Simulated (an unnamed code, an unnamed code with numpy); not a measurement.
# HfSeS: doping and the phonons, part 2 of 2

Wanted: phonon shifts of HfSeS against carrier density. The cell was relaxed beforehand at this level; its volume lies 10.4 % under that of the starting entry.

unnamed code; DFT PBEsol+D4, scalar-relativistic, plane waves, PAW.

So far. Step 2 (Tight relaxation): Little changed from the start: no atom moved by 0.005 Å and no cell edge by 0.1 %. The relaxed cell has a = 3.625, c = 5.874 Å (conventional setting).

## (7) Ground state, charge -0.03 e/cell

input.yaml reads:

```yaml
crystal:
  lattice:
    - [3.6245334484, -2.826e-07, 0.0]
    - [-1.8122664794, 3.1389381845, 0.0]
    - [0.0, 0.0, 5.8735382465]
  atoms:
    - { symbol: Hf, position: [0.0, 0.0, 0.9872428837] }
    - { symbol: Se, position: [0.3333333333, 0.6666666667, 0.2646622932] }
    - { symbol: S, position: [0.6666666667, 0.3333333333, 0.7480948231] }
total_charge: -0.03
kpoints:
  mp_grid: { grid: [12, 12, 6] }
hamiltonian:
  xc: pbesol
  dispersion: d4
scf:
  occupations: { method: fermi_dirac, width: 0.1 }
  n_extra_bands: 9
output:
  forces: true
  stress: true
  eigenvalues: true
  populations: true
```

On the command line:

```bash
dft run input.yaml --threads 4 --pin off --max-ram 8192MiB --backend cpu --events-out ev --progress --plain --runs-dir out
```

Numbers of over 12 decimals in the logs are rounded to 6 here.

The program printed:

```text
[...]
Crystal: 3 atoms, lattice volume = 66.824 Å³
Basis set: ecut = 420 eV, 1303 PW (Γ), exchange–correlation on 50×50×80 points (8 copies of the dense FFT grid, shifted against one another)
Bands: 34, of which v1, the nominal top of the filled ones, is band 24 counted from 1 (23 counted from 0)
Symmetry: 6 space group operations
[...]
k-points: 100 of 864 (time reversal used)
[...]
k-point 2: bands = [... 20 lower, 7.9894, 9.1798, 10.8450, 10.8450, 12.4532, 12.4532, 13.2151, 16.2523, ... 6 higher]
  k-point 99: bands = [... 20 lower, 6.8307, 8.1351, 8.8103, 8.8266, 13.3442, 13.5837, 13.6755, 16.7607, ... 6 higher]
--- Löwdin populations: 3 sites ---
  site symbol       q [e]
     0     Hf     25.3727
     1     Se     16.2366
     2      S      6.2790
  spilling = 0.002953 (of n_electrons = 48.030000)
[key lines of the parts left out:]
SCF converged after 9 iterations
Free energy (F): -21911.668376 eV
Fermi energy:    11.364053 eV
P = ⅓ Tr σ = -0.1871 GPa (-1.871 kbar)
```

It took 6.6 s on 4 threads of Arm Neoverse V2, shared host; peak memory 0.49 GiB.

## (8) Phonons, charge -0.03 e/cell

Changes to input.yaml since step 7:

```diff
@@ -19,5 +19,4 @@
 output:
-  forces: true
-  stress: true
   eigenvalues: true
-  populations: true
+phonons:
+  method: dfpt
```

The program printed:

```text
[...]
Crystal: 3 atoms, lattice volume = 66.824 Å³
Basis set: ecut = 420 eV, 1303 PW (Γ), exchange–correlation on 50×50×80 points (8 copies of the dense FFT grid, shifted against one another)
Bands: 34, of which v1, the nominal top of the filled ones, is band 24 counted from 1 (23 counted from 0)
Symmetry: 6 space group operations
k-points: 242 of 864 (irreducible under 2 space group operations, time reversal used)
[...]
k-point 2: bands = [... 20 lower, 7.9894, 9.1798, 10.8450, 10.8450, 12.4532, 12.4532, 13.2151, 16.2523, ... 6 higher]
  k-point 241: bands = [... 20 lower, 7.7268, 8.3373, 8.7872, 9.2042, 12.9049, 13.1714, 14.6447, 15.8677, ... 6 higher]
[...]
ASR residual: 9.969e-5 → 0.000e0 eV/Å²; symmetrization residual: 3.518e-5 eV/Å²
[...]
ASR residual per site (eV/Å²): 9.97e-5 2.75e-5 1.51e-5
  Γ frequencies (cm⁻¹): 0.00 0.00 0.00 115.60 115.60 223.31 226.10 226.10 305.28
[...]
[key lines of the parts left out:]
SCF converged after 14 iterations
Free energy (F): -21911.668376 eV
Fermi energy:    11.364059 eV
```

Elapsed: 99 s, on 4 threads; peak memory 1.8 GiB.

## (9) Ground state, charge 0 e/cell

Changes to input.yaml since step 8:

```diff
@@ -9,3 +9,2 @@
     - { symbol: S, position: [0.6666666667, 0.3333333333, 0.7480948231] }
-total_charge: -0.03
 kpoints:
@@ -19,4 +18,5 @@
 output:
+  forces: true
+  stress: true
   eigenvalues: true
-phonons:
-  method: dfpt
+  populations: true
```

The program printed:

```text
[...]
Crystal: 3 atoms, lattice volume = 66.824 Å³
Basis set: ecut = 420 eV, 1303 PW (Γ), exchange–correlation on 50×50×80 points (8 copies of the dense FFT grid, shifted against one another)
Bands: 33, of which v1, the nominal top of the filled ones, is band 24 counted from 1 (23 counted from 0)
Symmetry: 6 space group operations
[...]
k-points: 100 of 864 (time reversal used)
[...]
k-point 2: bands = [... 20 lower, 7.9868, 9.1847, 10.8470, 10.8470, 12.4464, 12.4464, 13.2101, 16.2490, ... 5 higher]
  k-point 99: bands = [... 20 lower, 6.8314, 8.1403, 8.8098, 8.8280, 13.3370, 13.5801, 13.6734, 16.7553, ... 5 higher]
--- Löwdin populations: 3 sites ---
  site symbol       q [e]
     0     Hf     25.3579
     1     Se     16.2287
     2      S      6.2724
  spilling = 0.002938 (of n_electrons = 48.000000)
[key lines of the parts left out:]
SCF converged after 7 iterations
Free energy (F): -21912.005387 eV
Fermi energy:    11.154382 eV
P = ⅓ Tr σ = -0.0207 GPa (-0.207 kbar)
```

Wall time 5.7 s (4 threads); peak memory 0.48 GiB; 22 s of CPU time.

At this level the gap is 0.36 eV on the k-mesh of the self-consistent run, which can miss the band edges.

## (10) Phonons, charge 0 e/cell

Changes to input.yaml since step 9:

```diff
@@ -18,5 +18,4 @@
 output:
-  forces: true
-  stress: true
   eigenvalues: true
-  populations: true
+phonons:
+  method: dfpt
```

The program printed:

```text
[...]
Crystal: 3 atoms, lattice volume = 66.824 Å³
Basis set: ecut = 420 eV, 1303 PW (Γ), exchange–correlation on 50×50×80 points (8 copies of the dense FFT grid, shifted against one another)
Bands: 33, of which v1, the nominal top of the filled ones, is band 24 counted from 1 (23 counted from 0)
Symmetry: 6 space group operations
k-points: 242 of 864 (irreducible under 2 space group operations, time reversal used)
[...]
k-point 2: bands = [... 20 lower, 7.9867, 9.1847, 10.8470, 10.8470, 12.4464, 12.4464, 13.2100, 16.2490, ... 5 higher]
  k-point 241: bands = [... 20 lower, 7.7266, 8.3406, 8.7872, 9.2069, 12.9011, 13.1689, 14.6357, 15.8654, ... 5 higher]
[...]
ASR residual: 6.959e-5 → 0.000e0 eV/Å²; symmetrization residual: 3.520e-5 eV/Å²
[...]
ASR residual per site (eV/Å²): 6.96e-5 1.45e-5 2.99e-5
  Γ frequencies (cm⁻¹): 0.00 0.00 0.00 112.36 112.36 222.05 226.57 226.57 303.71
[...]
[key lines of the parts left out:]
SCF converged after 11 iterations
Free energy (F): -21912.005387 eV
Fermi energy:    11.154353 eV
```

It took 95 s on 4 threads; peak memory 1.8 GiB; 5.9 min of CPU time.

## (11) Self-consistent run, charge 0.03 e/cell

Changes to input.yaml since step 10:

```diff
@@ -9,2 +9,3 @@
     - { symbol: S, position: [0.6666666667, 0.3333333333, 0.7480948231] }
+total_charge: 0.03
 kpoints:
@@ -18,4 +19,5 @@
 output:
+  forces: true
+  stress: true
   eigenvalues: true
-phonons:
-  method: dfpt
+  populations: true
```

The program printed:

```text
[...]
Crystal: 3 atoms, lattice volume = 66.824 Å³
Basis set: ecut = 420 eV, 1303 PW (Γ), exchange–correlation on 50×50×80 points (8 copies of the dense FFT grid, shifted against one another)
Bands: 33, of which v1, the nominal top of the filled ones, is band 24 counted from 1 (23 counted from 0)
Symmetry: 6 space group operations
[...]
k-points: 100 of 864 (time reversal used)
[...]
k-point 2: bands = [... 20 lower, 7.9854, 9.1834, 10.8405, 10.8405, 12.4475, 12.4475, 13.2108, 16.2470, ... 5 higher]
  k-point 99: bands = [... 20 lower, 6.8319, 8.1395, 8.8079, 8.8235, 13.3385, 13.5817, 13.6748, 16.7536, ... 5 higher]
--- Löwdin populations: 3 sites ---
  site symbol       q [e]
     0     Hf     25.3500
     1     Se     16.2163
     2      S      6.2633
  spilling = 0.002928 (of n_electrons = 47.970000)
[key lines of the parts left out:]
SCF converged after 9 iterations
Free energy (F): -21912.334653 eV
Fermi energy:    10.919153 eV
P = ⅓ Tr σ = 0.0667 GPa (0.667 kbar)
```

The job ended after 6.5 s (4 threads; peak memory 0.48 GiB; 25 s of CPU time).

## (12) Phonons, charge 0.03 e/cell

Changes to input.yaml since step 11:

```diff
@@ -19,5 +19,4 @@
 output:
-  forces: true
-  stress: true
   eigenvalues: true
-  populations: true
+phonons:
+  method: dfpt
```

The program printed:

```text
[...]
Crystal: 3 atoms, lattice volume = 66.824 Å³
Basis set: ecut = 420 eV, 1303 PW (Γ), exchange–correlation on 50×50×80 points (8 copies of the dense FFT grid, shifted against one another)
Bands: 33, of which v1, the nominal top of the filled ones, is band 24 counted from 1 (23 counted from 0)
Symmetry: 6 space group operations
k-points: 242 of 864 (irreducible under 2 space group operations, time reversal used)
[...]
k-point 2: bands = [... 20 lower, 7.9854, 9.1834, 10.8405, 10.8405, 12.4475, 12.4475, 13.2109, 16.2470, ... 5 higher]
  k-point 241: bands = [... 20 lower, 7.7290, 8.3360, 8.7849, 9.2041, 12.9028, 13.1702, 14.6361, 15.8668, ... 5 higher]
[...]
ASR residual: 5.156e-5 → 0.000e0 eV/Å²; symmetrization residual: 3.518e-5 eV/Å²
[...]
ASR residual per site (eV/Å²): 4.61e-5 4.53e-5 5.16e-5
  Γ frequencies (cm⁻¹): 0.00 0.00 0.00 114.71 114.71 220.13 227.00 227.00 302.45
[...]
[key lines of the parts left out:]
SCF converged after 13 iterations
Free energy (F): -21912.334653 eV
Fermi energy:    10.919214 eV
```

Run time: 97 s. Hardware: 4 threads; peak memory 1.8 GiB.

## (13) Self-consistent run, charge 0.12 e/cell

Changes to input.yaml since step 12:

```diff
@@ -9,3 +9,3 @@
     - { symbol: S, position: [0.6666666667, 0.3333333333, 0.7480948231] }
-total_charge: 0.03
+total_charge: 0.12
 kpoints:
@@ -19,4 +19,5 @@
 output:
+  forces: true
+  stress: true
   eigenvalues: true
-phonons:
-  method: dfpt
+  populations: true
```

The program printed:

```text
[...]
Crystal: 3 atoms, lattice volume = 66.824 Å³
Basis set: ecut = 420 eV, 1303 PW (Γ), exchange–correlation on 50×50×80 points (8 copies of the dense FFT grid, shifted against one another)
Bands: 33, of which v1, the nominal top of the filled ones, is band 24 counted from 1 (23 counted from 0)
Symmetry: 6 space group operations
[...]
k-points: 100 of 864 (time reversal used)
[...]
k-point 2: bands = [... 20 lower, 7.9826, 9.1765, 10.8183, 10.8183, 12.4549, 12.4549, 13.2162, 16.2420, ... 5 higher]
  k-point 99: bands = [... 20 lower, 6.8341, 8.1360, 8.8018, 8.8070, 13.3475, 13.5892, 13.6812, 16.7507, ... 5 higher]
--- Löwdin populations: 3 sites ---
  site symbol       q [e]
     0     Hf     25.3290
     1     Se     16.1769
     2      S      6.2352
  spilling = 0.002900 (of n_electrons = 47.880000)
[key lines of the parts left out:]
SCF converged after 8 iterations
Free energy (F): -21913.299001 eV
Fermi energy:    10.633842 eV
P = ⅓ Tr σ = 0.3273 GPa (3.273 kbar)
```

Elapsed: 6.5 s, on 4 threads; peak memory 0.49 GiB; 24 s of CPU time.

## (14) Phonons, charge 0.12 e/cell

Changes to input.yaml since step 13:

```diff
@@ -19,5 +19,4 @@
 output:
-  forces: true
-  stress: true
   eigenvalues: true
-  populations: true
+phonons:
+  method: dfpt
```

The program printed:

```text
[...]
Crystal: 3 atoms, lattice volume = 66.824 Å³
Basis set: ecut = 420 eV, 1303 PW (Γ), exchange–correlation on 50×50×80 points (8 copies of the dense FFT grid, shifted against one another)
Bands: 33, of which v1, the nominal top of the filled ones, is band 24 counted from 1 (23 counted from 0)
Symmetry: 6 space group operations
k-points: 242 of 864 (irreducible under 2 space group operations, time reversal used)
[...]
k-point 2: bands = [... 20 lower, 7.9827, 9.1766, 10.8184, 10.8184, 12.4549, 12.4549, 13.2161, 16.2420, ... 5 higher]
  k-point 241: bands = [... 20 lower, 7.7379, 8.3194, 8.7772, 9.1930, 12.9102, 13.1758, 14.6414, 15.8727, ... 5 higher]
[...]
ASR residual: 2.108e-4 → 0.000e0 eV/Å²; symmetrization residual: 3.746e-5 eV/Å²
[...]
ASR residual per site (eV/Å²): 2.11e-4 2.22e-5 4.45e-5
  Γ frequencies (cm⁻¹): 0.00 0.00 0.00 121.23 121.23 215.12 227.34 227.34 301.17
[...]
[key lines of the parts left out:]
SCF converged after 11 iterations
Free energy (F): -21913.299001 eV
Fermi energy:    10.633878 eV
```

It took 97 s on 4 threads; peak memory 1.8 GiB.

## (15) Ground state, charge 0.3 e/cell

Changes to input.yaml since step 14:

```diff
@@ -9,3 +9,3 @@
     - { symbol: S, position: [0.6666666667, 0.3333333333, 0.7480948231] }
-total_charge: 0.12
+total_charge: 0.3
 kpoints:
@@ -19,4 +19,5 @@
 output:
+  forces: true
+  stress: true
   eigenvalues: true
-phonons:
-  method: dfpt
+  populations: true
```

The program printed:

```text
[...]
Crystal: 3 atoms, lattice volume = 66.824 Å³
Basis set: ecut = 420 eV, 1303 PW (Γ), exchange–correlation on 50×50×80 points (8 copies of the dense FFT grid, shifted against one another)
Bands: 33, of which v1, the nominal top of the filled ones, is band 24 counted from 1 (23 counted from 0)
Symmetry: 6 space group operations
[...]
k-points: 100 of 864 (time reversal used)
[...]
k-point 2: bands = [... 20 lower, 7.9776, 9.1633, 10.7795, 10.7795, 12.4693, 12.4693, 13.2261, 16.2331, ... 5 higher]
  k-point 99: bands = [... 20 lower, 6.8394, 8.1334, 8.7752, 8.7900, 13.3641, 13.6032, 13.6938, 16.7452, ... 5 higher]
--- Löwdin populations: 3 sites ---
  site symbol       q [e]
     0     Hf     25.2857
     1     Se     16.0993
     2      S      6.1790
  spilling = 0.002850 (of n_electrons = 47.700000)
[key lines of the parts left out:]
SCF converged after 9 iterations
Free energy (F): -21915.176040 eV
Fermi energy:    10.337713 eV
P = ⅓ Tr σ = 0.9725 GPa (9.725 kbar)
```

Wall time 6.9 s (4 threads); peak memory 0.49 GiB; 26 s of CPU time.

## (16) Phonons, charge 0.3 e/cell

Changes to input.yaml since step 15:

```diff
@@ -19,5 +19,4 @@
 output:
-  forces: true
-  stress: true
   eigenvalues: true
-  populations: true
+phonons:
+  method: dfpt
```

The program printed:

```text
[...]
Crystal: 3 atoms, lattice volume = 66.824 Å³
Basis set: ecut = 420 eV, 1303 PW (Γ), exchange–correlation on 50×50×80 points (8 copies of the dense FFT grid, shifted against one another)
Bands: 33, of which v1, the nominal top of the filled ones, is band 24 counted from 1 (23 counted from 0)
Symmetry: 6 space group operations
k-points: 242 of 864 (irreducible under 2 space group operations, time reversal used)
[...]
k-point 2: bands = [... 20 lower, 7.9776, 9.1633, 10.7795, 10.7795, 12.4693, 12.4693, 13.2261, 16.2331, ... 5 higher]
  k-point 241: bands = [... 20 lower, 7.7548, 8.2920, 8.7623, 9.1729, 12.9246, 13.1871, 14.6511, 15.8843, ... 5 higher]
[...]
ASR residual: 1.164e-4 → 0.000e0 eV/Å²; symmetrization residual: 3.508e-5 eV/Å²
[...]
ASR residual per site (eV/Å²): 1.16e-4 6.07e-5 5.84e-5
  Γ frequencies (cm⁻¹): 0.00 0.00 0.00 129.71 129.71 205.87 227.62 227.62 298.97
[...]
[key lines of the parts left out:]
SCF converged after 12 iterations
Free energy (F): -21915.176040 eV
Fermi energy:    10.337718 eV
```

The job ended after 94 s (4 threads; peak memory 1.8 GiB; 5.9 min of CPU time).

## (17) The series

This step: DFT PBEsol+D4, scalar-relativistic, plane waves, PAW (unnamed code with numpy post-processing).

At the cell of the ground state; adiabatic phonons, no LO-TO term. Series, by row:

```
cell charge x on a uniform background (positive: holes) (e/cell)  carriers (cm^-3)  pressure change (GPa)  gap between the band sets (eV)  Fermi level - valence top (eV)  largest force component (eV/Å)  highest Γ mode (cm⁻¹)  lowest optical Γ mode (cm⁻¹)  lowest mode off Γ (cm⁻¹)
                                                            -0.3           4.49e21                 -1.711                          0.4194                          0.8443                          0.2089                  313.9                         139.9                         -
                                                           -0.12           1.80e21                 -0.713                          0.3803                          0.5824                          0.0929                  308.7                         126.1                         -
                                                           -0.03           4.49e20                 -0.186                          0.3602                          0.3526                          0.0252                  305.3                         115.6                         -
                                                               0                 0                  -0.02                           0.356                               -                          0.0072                  303.7                         112.4                         -
                                                            0.03           4.49e20                  0.068                          0.3657                          -0.087                          0.0369                  302.4                         114.7                         -
                                                            0.12           1.80e21                  0.328                             0.4                         -0.3492                          0.1304                  301.2                         121.2                         -
                                                             0.3           4.49e21                  0.974                          0.4623                         -0.6047                          0.2832                    299                         129.7                         -
```

Table of frequency by cell charge x on a uniform background (positive: holes):

```
cell charge x on a uniform background (positive: holes) (e/cell)  highest Γ mode (cm⁻¹)  lowest optical Γ mode (cm⁻¹)
                                                          -0.300                    314                           140
                                                          -0.120                    309                           126
                                                          -0.030                    305                           116
                                                           0.000                    304                           112
                                                           0.030                    302                           115
                                                           0.120                    301                           121
                                                           0.300                    299                           130
```

## (18) Outcome

| Quantity | Value |
| --- | --- |
| cell charge x on a uniform background (positive: holes) (e/cell), first and last | -0.3 and 0.3 |
| pressure change (GPa), first and last | -1.711 and 0.974 |
| gap between the band sets (eV), first and last | 0.4194 and 0.4623 |
| Fermi level - valence top (eV), first and last | 0.8443 and -0.6047 |
| largest force component (eV/Å), first and last | 0.2089 and 0.2832 |
| highest Γ mode (cm⁻¹), first and last | 313.9 and 299 |
| lowest optical Γ mode (cm⁻¹), first and last | 139.9 and 129.7 |

What this shows: With electrons at 4.5e21 cm⁻³ the highest zone-centre frequency rises by 3.4 %. With holes at 4.5e21 cm⁻³ the highest zone-centre frequency falls by 1.5 %. The highest zone-centre frequency goes from 304 to 299 cm⁻¹ at the last point. Frequencies are ranked by size, not followed by pattern, so where modes cross a single mode can soften far more than these figures show. In the members of the series only the zone centre was solved for the phonons. The ions stay at the places of the neutral crystal. The added charge is neutralised by a uniform background, so no dopant atoms are present, and the pressure of such a cell depends on that convention. Spin–orbit coupling is left out, which can shift and split bands of the heavier elements. In the phonons the dispersion term enters with its coefficients frozen at the resting geometry.

[Launcher and loader lines and one remark on files are left out of these logs.]

[Logs are printed without paths, hosts, clocks, repeated set-up lines and the standing remarks that a program may print on its own settings, such as how far it seeks lower states.]

[Hosts, paths, dates, database ids (printed as entryN), source tags and the programs' standing remarks are cut or masked in the printed files.]
